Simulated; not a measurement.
# EuNi2As2: which magnetic order is lowest, part 2 of 2

Does EuNi2As2 prefer parallel or opposed moments?

Plane-wave spin-polarised DFT; first run at LDA with U = 6 eV on Eu f; each input names its own settings.

So far, largest site moment (μB): 6.88 in steps 2, 3 and 4.

## (5) Run 4 (antiferro q=(0,1/2,0) +−+−+−)

Level of this step: LDA with U = 6 eV on Eu f; plane-wave spin-polarised DFT, collinear, default PAW files, self-consistent single point.

This order needs a doubled cell of 10 atoms.

File input.yaml:

```yaml
crystal:
  lattice:
    - [-2.0437191904, 2.0437191904, 5.0633895075]
    - [4.0874383808, -4.0874383808, 10.126779015]
    - [2.0437191904, 2.0437191904, -5.0633895075]
  atoms:
    - { symbol: Eu, position: [0.0, 0.0, 0.0], spin: 7.0 }
    - { symbol: Eu, position: [0.0, 0.5, 0.0], spin: -7.0 }
    - { symbol: Ni, position: [0.75, 0.125, 0.5], spin: 1.0 }
    - { symbol: Ni, position: [0.75, 0.625, 0.5], spin: -1.0 }
    - { symbol: Ni, position: [0.25, 0.375, 0.5], spin: 1.0 }
    - { symbol: Ni, position: [0.25, 0.875, 0.5], spin: -1.0 }
    - { symbol: As, position: [0.63540339, 0.317701695, 0.0] }
    - { symbol: As, position: [0.63540339, 0.817701695, 0.0] }
    - { symbol: As, position: [0.36459661, 0.182298305, 0.0] }
    - { symbol: As, position: [0.36459661, 0.682298305, 0.0] }
magnetization:
  spin_polarized: true
kpoints:
  mp_grid: { grid: [14, 7, 14] }
hamiltonian:
  xc: lda
  hubbard:
    sites: [{ species: Eu, l: f, u_eff: 6.0 }]
    projectors: ortho-atomic
scf:
  occupations: { method: fermi_dirac, width: 0.1 }
  lower_state_search: "off"
checkpoint:
  write: ground.run
  compress: false
  write_wavefunctions: false
  write_every: 100000
```

Launch:

```console
dft run input.yaml --threads 4 --pin off --max-ram 8192MiB --backend cpu --events-out ev --progress --plain --runs-dir out
```

Numbers of over 12 decimals in the logs are rounded to 6 here.

Output:

```text
basis.fft_grid_basis auto: the FFT boxes are laid along the combinations [[1, 0, 1], [0, 1, 2], [0, 0, 1]] of the cell's own vectors, 4.087, 8.175 and 5.830 Å long. The dense box has 30×60×40 points. Along the cell's own vectors, as sized, it would have 40×80×40, 1.78 times as many. Of the 2 symmetry operations that the crystal satisfies within crystal.symmetry.tolerance (time reversal apart; of a slab, those that ke [...]
Engine: dft, aarch64-unknown-linux-gnu
Pseudopotentials: kind: paw
[...]
Mixer restart at iter 8: flushing history
spin-set hold released at iteration 8 (site moments contracting): the magnetisation degrees of freedom join the quasi-Newton model from the next iteration; the mixer history was flushed
SCF iter   9: F=—  HF=-59326.499698 eV  |F-HF|=—  |Δ(HF+E_count)|=   2.42e-2  Δρ=1.39e-2 (↑1.39e-2 ↓1.39e-2)  dr2=2.65e-3  dr2_m=2.99e-1  M=0.000 μB ∫|m|=14.517 μB  β_m=0.65  ethr=1.29e-5  ⟨swp⟩=4.2  Hψ=80512  notcnv=0  defer=361
SCF iter  10: F=—  HF=-59326.579843 eV  |F-HF|=—  |Δ(HF+E_count)|=   8.01e-2  Δρ=9.42e-3 (↑9.42e-3 ↓9.42e-3)  dr2=3.79e-1  dr2_m=2.18e-2  M=0.000 μB ∫|m|=14.227 μB  β_m=0.47  ethr=1.60e-6  ⟨swp⟩=5.3  Hψ=135596  notcnv=0  defer=2
```

It took 6.4 min on 4 threads of Arm Neoverse V2, shared host; peak memory 7.2 GiB.

Residual by cycle:

cycle, log10 residual and a bar from the least value:
```
        1        1.4 ##############################
        2        0.5 #######################
        3        0.5 #######################
        4       -0.5 ###############
        5       -0.9 ############
        6       -1.1 ###########
        7       -1.3 #########
        8       -1.7 #######
        9       -2.6 
       10       -0.4 ################
```

The run was cut off at its time limit.

After 10 cycles the residual stands at 0.38.

## (6) Order 5, typed as antiferro q=(1/2,1/2,1/2) +−+−+−

The density is converged from the given moments; the state reached depends on that start.

This order needs a doubled cell of 10 atoms.

This run holds the same structure in another cell (a 5.830 → 11.660 Å, b 11.660 → 10.127 Å, c 5.830 → 4.087 Å, α 139.0 → 90.0°, β 139.0 → 69.5°, γ 59.4 → 29.7°).

input.yaml, the sections that differ from step 5:

```yaml
crystal:
  lattice:
    - [-4.0874383808, 4.0874383808, 10.126779015]
    - [0.0, 0.0, 10.126779015]
    - [0.0, 4.0874383808, 0.0]
  atoms:
    - { symbol: Eu, position: [0.0, 0.0, 0.0], spin: 7.0 }
    - { symbol: Eu, position: [0.5, 0.0, 0.0], spin: -7.0 }
    - { symbol: Ni, position: [0.0, 0.25, 0.5], spin: 1.0 }
    - { symbol: Ni, position: [0.5, 0.25, 0.5], spin: -1.0 }
    - { symbol: Ni, position: [0.5, 0.75, 0.5], spin: 1.0 }
    - { symbol: Ni, position: [0.0, 0.75, 0.5], spin: -1.0 }
    - { symbol: As, position: [0.0, 0.63540339, 0.0] }
    - { symbol: As, position: [0.5, 0.63540339, 0.0] }
    - { symbol: As, position: [0.0, 0.36459661, 0.0] }
    - { symbol: As, position: [0.5, 0.36459661, 0.0] }
kpoints:
  mp_grid: { grid: [7, 14, 14] }
# magnetization, hamiltonian, scf, checkpoint: as in step 5
```

Output:

```text
[...]
Crystal: 10 atoms, lattice volume = 169.190 Å³
Basis set: ecut = 420 eV, 3297 PW (Γ), FFT grids on a1−a2−a3, a2, a3
Bands: 111, of which v1, the nominal top of the filled ones, is band 83 counted from 1 (82 counted from 0)
Symmetry: 8 space group operations
[...]
k-points: 144 of 1372 (time reversal used)
[...]
Free energy (F): -59326.541718 eV
[...]
Internal energy: -59326.358324 eV  (E = F + TS)
E sigma→0 (E₀):  -59326.450021 eV
Entropy (-TS):   -0.183394 eV (-18.339 meV/atom)
Fermi energy:    14.656751 eV
[...]
Occupation matrices written to <dir>
[key lines of the parts left out:]
SCF converged after 17 iterations
Magnetization: 0.0000 μB (83.0000 up, 83.0000 down)
```

The job ended after 2.6 min (4 threads; peak memory 3.6 GiB).

The run ends antiferromagnetic, with moments up to 6.89 μB; some typed moments fell under 0.15 μB, 0.464 meV an atom below the first run in free energy.

## (7) The states side by side

Lowest of the starts tried; no proof of the ground state; magnetic atoms are those with over 0.25 μB in the lowest state with moments; «order kept» is no where a typed moment turned over or fell under 0.15 μB. Ranking, by row:

| typed order | final state | order kept | energy over the lowest (meV an atom) | energy (meV a magnetic atom) | largest moment (μB) | net moment (μB a cell) | atoms |
| --- | --- | --- | --- | --- | --- | --- | --- |
| antiferro q=(1/2,1/2,1/2) +-+-+- | antiferromagnetic | no | 0 | 0 | 6.885 | 0 | 10 |
| ferri ++- | ferromagnetic | no | 0.464 | 2.321 | 6.884 | 7.025 | 5 |
| ferro +++ | ferromagnetic | no | 0.464 | 2.321 | 6.884 | 7.025 | 5 |
| antiferro q=(0,1/2,0) +-+--+ | antiferromagnetic | no | 0.551 | 2.757 | 6.882 | 0 | 10 |

## (8) Summary of results

```
lowest state found                : antiferromagnetic (typed antiferro q=(1/2,1/2,1/2) +−+−+−)
largest site moment in that state : 6.89 μB
net moment a cell in that state   : 0 μB
next state                        : ferromagnetic, 2.32 meV a magnetic atom higher
```

**Reading.** Of the runs that finished, the antiferromagnetic state from the start «antiferro q=(1/2,1/2,1/2) +−+−+−» lies lowest, with moments up to 6.89 μB, 2.3 meV a magnetic atom below the next, a ferromagnetic state. Not in the ranking, since the run did not finish: «antiferro q=(0,1/2,0) +−+−+−».

What this leaves open: Only free energies at a smearing of 0.1 eV are compared; with states at the Fermi level the differences shift at zero width. Only the starts of this study were tried; further patterns, canted and longer-period orders are not in the ranking. Computed site moments are spin alone, inside a sphere; measured ones hold the orbital part as well. The cell is a computed entry of a database, at its computed volume; whether it is the phase that this substance takes at low temperature was not checked, so the results belong to this structure alone. The program's own search for lower states was off in the run that this rests on. The 4f shell is half filled, so it carries no orbital moment to first order.

Computed beside measured:

| quantity | measured | LDA with U = 6 eV on Eu f |
| --- | --- | --- |
| moment (Eu) (μB) | 6.75 | 6.89 (+2.0 %) |

Measured values from arxiv:1811.07343 (2018).

How well it matches: The moment is off by +2.0 %. No cell relaxation is part of this session.

[Logs and program files are shortened in this print: banners, set-up blocks, solver, clock and traceback lines can be left out without a mark of their own.]

[Logs are printed without paths, hosts, clocks, repeated set-up lines and the standing remarks that a program may print on its own settings, such as how far it seeks lower states.]

[Hosts, paths, dates, database ids (printed as entryN), source tags and the programs' standing remarks are cut or masked in the printed files.]

[Where a cell is said to come from a database of computed structures, the database is the Materials Project.]
